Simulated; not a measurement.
# N_F in LiF (Fm-3m), charge +1, part 2 of 2

How does the lattice of LiF (Fm-3m) respond to N_F at charge +1, and which states lie at the filling edge? The model is a cell of 54 host atoms with 1 F taken out and 1 N put in.

Plane-wave PAW DFT, PBEsol; relaxation and single points of a defect supercell at fixed charge in a uniform background.

So far: The starting structure; Geometry, PBEsol.

**2. Geometry, PBEsol (continued)**

Level of this step: plane-wave PAW DFT, PBEsol; relaxation of all atoms of a defect supercell at fixed charge in a uniform background; PAW set soft_1.

Step by step:

| step | energy less that of the first step (eV) | largest force component (eV/Å) |
| --- | --- | --- |
| 1 | 0.0000 | 1.6048 |
| 2 | -0.6664 | 1.0497 |
| 3 | -1.0951 | 0.0750 |
| 4 | -1.0881 | 0.1463 |
| 5 | -1.0997 | 0.0091 |

Relaxation step 4 was tried and not accepted.

The atoms that moved most (Å, from the sites as typed, ahead of the random displacement, the mean shift of all atoms taken out):

| atom | dx | dy | dz | length |
| --- | --- | --- | --- | --- |
| Li47 | 0.001 | 0.194 | 0.005 | 0.195 |
| Li45 | -0.194 | -0.002 | -0.003 | 0.194 |
| Li35 | 0.194 | 0.001 | 0.003 | 0.194 |
| Li33 | -0.002 | -0.194 | -0.005 | 0.194 |
| Li51 | 0.002 | 0.002 | 0.189 | 0.189 |
| Li29 | -0.001 | -0.003 | -0.189 | 0.189 |
| F26 | 0.023 | 0.023 | 0.000 | 0.032 |
| F24 | 0.001 | -0.022 | 0.024 | 0.032 |

The largest force component ends at 0.0091 eV/Å, within the tolerance of 0.02 eV/Å. The energy fell by 1.10 eV, counted from the randomly displaced start.

Neighbours of N28 at the end:

| atom | distance (Å) |
| --- | --- |
| Li51 | 2.192 |
| Li29 | 2.193 |
| Li47 | 2.195 |
| Li35 | 2.198 |
| Li45 | 2.198 |
| Li33 | 2.200 |
| F46 | 2.800 |
| F24 | 2.800 |
| F30 | 2.801 |
| F34 | 2.801 |
| F40 | 2.801 |
| F44 | 2.802 |
| F32 | 2.803 |
| F26 | 2.803 |
| F12 | 2.803 |
| F22 | 2.803 |

**3. Single point**

The relaxed structure is kept and the sampling changed to a 2×2×2 shifted mesh. This run also reports how far each state near the gap is spread, and the spin density at the nuclei.

The sampling is now a 2×2×2 shifted mesh.

Contents of qp1_M1.point/input.yaml:

```yaml
crystal:
  checkpoint: "../qp1_M1.relax.run"
  host: checkpoint
total_charge: 1
basis:
  ecutwfc: 420
  xc_grid: 2
hamiltonian:
  xc: pbesol
  pseudopotentials: { kind: paw, paw: { folder: soft_1 }, xc_functional: pbe }
kpoints:
  mp_grid: { grid: [2, 2, 2], shift: [0.5, 0.5, 0.5] }
magnetization:
  spin_polarized: true
  initial_magnetization: 1
  spin_locking: { lock_magnetization: hard }
scf:
  occupations: { method: fermi_dirac, width: 0.01 }
  max_iter: 60
output:
  forces: true
  eigenvalues: true
  charged_corrections:
    epsilon: 2.09
    static_epsilon: 9.46
    defect_position: [0.5, 0.5, 0.5]
  eigenstates: { localisation: true }
  populations: true
  efg: {}
checkpoint:
  read: "../qp1_M1.relax.run"
  write: "../qp1_M1.point.run"
  compress: false
  write_wavefunctions: false
  write_every: 100000
```

Command:

```bash
dft run input.yaml --threads 4 --pin off --max-ram 7536MiB --backend cpu --events-out ev --progress --plain --runs-dir out
```

Numbers of over 12 decimals in the logs are rounded to 6 here.

The log of the run:

```text
[...]
crystal.checkpoint: the structure is that of <dir>, a `relax` run, at its step 5: its result, under pbesol at a charge of 1 e; 54 atoms read, 0 with a starting moment; crystal.structure_sha256 for this input is
[...]
Crystal: 54 atoms, lattice volume = 434.138 Å³
Basis set: ecut = 420 eV, 8441 PW (Γ), exchange–correlation on 120×120×120 points (8 copies of the dense FFT grid, shifted against one another)
Bands: 188, of which v1, the nominal top of the filled ones, is band 134 counted from 1 (133 counted from 0)
Symmetry: 1 space group operations
[...]
k-points: 4 of 8 (time reversal used)
[...]
Stability of the state it starts from, as read at its close in the collinear treatment: not read negative (Ritz values of 1 − χ₀K, real part plus size of imaginary part, from -0.48 to 0.019, by its mixing steps under no symmetry); [...]
Starting moments: Σ|m| = 1 μB on 54 of 54 sites; this step starts from the density that it was given
[...]
iter 1 solved again at ethr=3.24e-6 eV; its pass at ethr=3.10e-3 eV (dr2=8.65e-3 eV) is discarded
[...]
SCF iter  18: F=-26751.785810 eV  HF=-26751.785810 eV  |F-HF|=1.30e-9  |Δ(HF+E_count)|=   1.82e-7  Δρ=1.42e-6 (↑1.31e-6 ↓1.42e-6)  dr2=6.56e-9  dr2_m=4.62e-9  M=1.000 μB ∫|m|=1.906 μB  ethr=1.03e-11  ⟨swp⟩=6.2  Hψ=5051  notcnv=0
SCF 1 converged in 18 iterations: F = -26751.785810 eV  dr2 = 6.56e-9
[...]
SCF converged after 18 iterations
[...]
Magnetization: 1.0000 μB (134.0000 up, 133.0000 down)
Absolute magnetization: 1.9215 μB (∫|ρ↑−ρ↓|, with the PAW one-centre terms)
[...]
Per-site moments (μB) at R_I (Å): [(1.1853475947762748e-5, 0.815057), (4.2617252494910805e-5, 0.824691), (0.000277949, 0.823991), [... 51 left out ...]
Free energy (F): -26751.785810 eV
[...]
Internal energy: -26751.785810 eV  (E = F + TS)
E sigma→0 (E₀):  -26751.785810 eV
Fermi energy:    1.970444 (↑ 1.818809, ↓ 2.285810) eV
[...]
--- Forces (eV/Å), atoms counted from 1 ---
  atom   1  Li     0.00081902     0.00131461     0.00052288
  atom   2  F     -0.00051432    -0.00082275    -0.00097636
  [... 19 atoms left out ...]
  atom  22  F      0.00833771    -0.00309301     0.01161321
  [... 1 atom left out ...]
  atom  24  F     -0.00404622    -0.02033607     0.01790526
  [... 3 atoms left out ...]
  atom  28  N     -0.00005224    -0.00455784    -0.00101514
  atom  29  Li     0.01326565     0.01779661    -0.01938936
  [... 3 atoms left out ...]
  atom  33  Li     0.01280883    -0.01528323     0.02124493
  [... 1 atom left out ...]
  atom  35  Li     0.01728803    -0.00960292    -0.01602822
  [... 4 atoms left out ...]
  atom  40  F      0.01474797    -0.01482625     0.00093288
  [... 4 atoms left out ...]
  atom  45  Li    -0.01698373     0.01160820     0.01620395
  [... 1 atom left out ...]
  atom  47  Li    -0.01081029     0.01951914    -0.02045092
  [... 3 atoms left out ...]
  atom  51  Li    -0.01452266    -0.01558140     0.01936310
  [... 3 atoms left out ...]
  max |Σ_I F_I| component: 5.14e-8 eV/Å
--- PAW observables at the nuclei: V_zz in 10²¹ V/m², potentials from the cell's mean, atoms counted from 1 ---
  [... 42 lines on atoms farther from the defect left out ...]
  atom  22  F  V_zz =    +1.587875   η = 0.6063   by run symmetry: allowed
            electrostatic potential = -734.620062 V   contact ρ = 3115.240363 e/Å³   contact ρ_s (e/Å³): all electrons -0.005264, valence -0.014700
  [... 2 lines on atoms farther from the defect left out ...]
  atom  24  F  V_zz =    +1.663885   η = 0.5858   by run symmetry: allowed
[...]
atom  28  N  V_zz =    -0.221976   η = 0.2183   by run symmetry: allowed
[...]
atom  29  Li V_zz =    +0.062385   η = 0.0076   by run symmetry: allowed
[...]
atom  33  Li V_zz =    +0.075262   η = 0.0128   by run symmetry: allowed
[...]
atom  35  Li V_zz =    +0.075276   η = 0.0013   by run symmetry: allowed
[...]
atom  40  F  V_zz =    +1.350202   η = 0.7358   by run symmetry: allowed
[...]
atom  45  Li V_zz =    +0.075060   η = 0.0246   by run symmetry: allowed
[...]
atom  47  Li V_zz =    +0.075192   η = 0.0107   by run symmetry: allowed
[...]
atom  51  Li V_zz =    +0.062251   η = 0.0012   by run symmetry: allowed
[...]
--- Charged-cell corrections in eV (Makov–Payne, q = +1.000 e, ε = 2.090 of the electrons, 9.460 with the ions) ---
[...]
E_corr1          = +1.314032  (monopole, q²α_M/2εL)
  F Makov-Payne    = n/a  (the rows are of the electrons' constant alone; dft place-levels tells what screens the charge)
[...]
--- Band table (eV; the first three rows and the last of 8) ---
[...]
[... further k-points left out ...]
--- Löwdin populations: 54 sites ---
  site symbol       q [e]    m [muB]
     0     Li      2.2163     0.0001
     1      F      7.7149     0.0001
  [... 19 atoms left out ...]
    21      F      7.6933    -0.0053
  [... 1 atom left out ...]
    23      F      7.6919    -0.0060
  [... 3 atoms left out ...]
    27      N      5.1771     0.9209
    28     Li      2.2272    -0.0047
  [... 3 atoms left out ...]
    32     Li      2.2257     0.0018
  [... 1 atom left out ...]
    34     Li      2.2257     0.0018
  [... 4 atoms left out ...]
    39      F      7.6962     0.0320
  [... 4 atoms left out ...]
    44     Li      2.2257     0.0018
  [... 1 atom left out ...]
    46     Li      2.2258     0.0018
  [... 3 atoms left out ...]
    50     Li      2.2272    -0.0047
  [... 3 atoms left out ...]
  spilling = 0.005752 (of n_electrons = 267.000000)
```

The job ended after 2.5 min (4 threads of Arm Neoverse V1, shared host; peak memory 1.9 GiB).

The column dr2 measures how far the density is from self-consistency, as an energy; F and HF (Harris–Foulkes) agree once it is small.

Under PBEsol at a 2×2×2 shifted mesh the largest force component on this structure is 0.02 eV/Å.

From eigenstates.tsv, first k-point; energies on the run's zero. The participation number counts the atoms that a state is spread over, of 54; bands count from 0.

| spin | band | energy (eV) | occupation | participation | largest share on | share |
| --- | --- | --- | --- | --- | --- | --- |
| down | 127 | 0.890 | 1.00 | 16.1 | F52 | 0.12 |
| down | 128 | 0.896 | 1.00 | 21.4 | F20 | 0.08 |
| down | 129 | 0.898 | 1.00 | 18.8 | F54 | 0.09 |
| down | 130 | 0.980 | 1.00 | 22.9 | F4 | 0.08 |
| down | 131 | 0.985 | 1.00 | 24.1 | F20 | 0.07 |
| down | 132 | 1.507 | 1.00 | 2.9 | N28 | 0.58 |
| down | 133 | 3.126 | 0.00 | 1.8 | N28 | 0.75 |
| down | 134 | 3.166 | 0.00 | 1.8 | N28 | 0.75 |
| down | 135 | 10.474 | 0.00 | 53.3 | Li11 | 0.02 |
| down | 136 | 11.444 | 0.00 | 51.2 | F2 | 0.03 |
| down | 137 | 11.760 | 0.00 | 51.5 | Li11 | 0.03 |
| up | 128 | 0.885 | 1.00 | 19.6 | F54 | 0.09 |
| up | 129 | 0.886 | 1.00 | 17.4 | F2 | 0.10 |
| up | 130 | 0.962 | 1.00 | 19.8 | F8 | 0.08 |
| up | 131 | 0.970 | 1.00 | 21.7 | F4 | 0.09 |
| up | 132 | 1.116 | 1.00 | 5.6 | N28 | 0.39 |
| up | 133 | 1.203 | 1.00 | 5.5 | N28 | 0.38 |
| up | 134 | 2.513 | 0.00 | 1.9 | N28 | 0.72 |
| up | 135 | 10.457 | 0.00 | 53.5 | Li31 | 0.02 |
| up | 136 | 11.430 | 0.00 | 51.4 | F2 | 0.03 |
| up | 137 | 11.753 | 0.00 | 51.5 | Li31 | 0.03 |
| up | 138 | 11.834 | 0.00 | 42.7 | F52 | 0.04 |

Under PBEsol at the first k-point of a 2×2×2 shifted mesh, the highest filled state is spin down, spread over 3 of 54 atoms, and the lowest empty one, 1.01 eV above it, is spin up, spread over 2 of 54 atoms.

Löwdin populations of the atoms near the centre, and their excess over far atoms of the same element, which can also hold differences between inequivalent host sites (the log counts sites from 0):

| atom | distance from the centre (Å) | electrons | excess |
| --- | --- | --- | --- |
| N28 | 0.00 | 5.177 | - |
| Li29 | 2.19 | 2.227 | 0.010 |
| Li51 | 2.19 | 2.227 | 0.010 |
| Li47 | 2.19 | 2.226 | 0.009 |
| Li45 | 2.20 | 2.226 | 0.009 |
| Li35 | 2.20 | 2.226 | 0.009 |
| Li33 | 2.20 | 2.226 | 0.009 |
| F24 | 2.80 | 7.692 | -0.025 |

The largest moments in the atoms' spheres: N28 0.74, F40 0.03, F30 0.03, F16 0.03, F26 0.03, F24 -0.01 μB.

Isotropic hyperfine couplings from the contact spin densities (Fermi contact term with core polarisation, no dipolar part), the largest:

| atom | isotope | distance from the centre (Å) | contact spin density (e/Å³) | A (MHz) |
| --- | --- | --- | --- | --- |
| F30 | 19F | 2.80 | 0.0760 | 47.4 |
| F40 | 19F | 2.80 | 0.0759 | 47.3 |
| F26 | 19F | 2.80 | 0.0755 | 47.1 |
| F16 | 19F | 2.81 | 0.0748 | 46.6 |
| Li51 | 7Li | 2.19 | -0.0282 | -7.3 |
| Li29 | 7Li | 2.19 | -0.0282 | -7.3 |
| Li47 | 7Li | 2.19 | 0.0244 | 6.3 |
| Li35 | 7Li | 2.20 | 0.0242 | 6.2 |
| Li45 | 7Li | 2.20 | 0.0242 | 6.2 |
| Li33 | 7Li | 2.20 | 0.0240 | 6.2 |

From the caveats of place-levels on the PBEsol run of this state at a 2×2×2 shifted mesh, each cut to its opening words:

- charge +1 (1 μB): its alignment with the host at atomic sites is doubtful: the cell is too small to show whether the defect's potential has decayed: take a larger one

**4. Outcome**

| Property | Result |
| --- | --- |
| charge | +1 |
| total moment | 1.00 μB, locked in the input |
| energy over the lowest state of this charge, uncorrected | 1.02 eV |
| energy gained in the first finished relaxation of this state as set up | 1.10 eV, from the randomly displaced start |
| largest displacement from the ideal sites | 0.19 Å |
| neighbours of N28 | Li 2.19, Li 2.19, Li 2.20, Li 2.20, Li 2.20, Li 2.20 Å |
| correction by place-levels, image charge and alignment (PBEsol) | 0.32 eV |
| move of N28 off its site | 0.00 Å |
| highest filled state at the first k-point | spin down, spread over 3 of 54 atoms |
| lowest empty state at the first k-point | 1.01 eV above it, spin up, spread over 2 of 54 atoms |
| largest moment in an atom's sphere | 0.74 μB on N28 |
| largest contact hyperfine coupling | 47 MHz (19F, F30) |

What this shows: At charge +1 the cell relaxes by 1.10 eV from its start (a figure that depends in part on that start) in its first finished relaxation; after the last one (PBEsol) atoms stand up to 0.19 Å from the ideal sites; at the first k-point the highest filled state is spread over 3 of 54 atoms and the lowest empty one lies 1.01 eV above it. place-levels (PBEsol) holds charge +1 at 3 μB (lowest) and 1 μB (1.00 eV over the lowest), and puts (+1/0) at 2.54 eV above the valence top, with a gap of 9.06 eV. Another run of this charge, with another spin or start, lies 1.02 eV lower under PBEsol at a 2×2×2 shifted mesh, so this is not the ground state. The energy fell by 1.100 eV from the randomly displaced start; against the sites as typed, Li47 ends farthest off, by 0.19 Å, once the mean shift is taken out. What this leaves open: the images are only 8.5 Å apart; PBEsol makes the gap too small and tends to spread out bound carriers.

[Logs are printed without paths, hosts, clocks, repeated set-up lines and the standing remarks that a program may print on its own settings, such as how far it seeks lower states.]

[Hosts, paths, dates, database ids (printed as entryN), source tags and the programs' standing remarks are cut or masked in the printed files.]

[A defect's name tells the site on which it was built; relaxed atoms can leave that site.]

[For some hosts the program warned that the k-mesh of the response run may be too coarse for force constants and the static dielectric constant; such warnings are not shown here.]
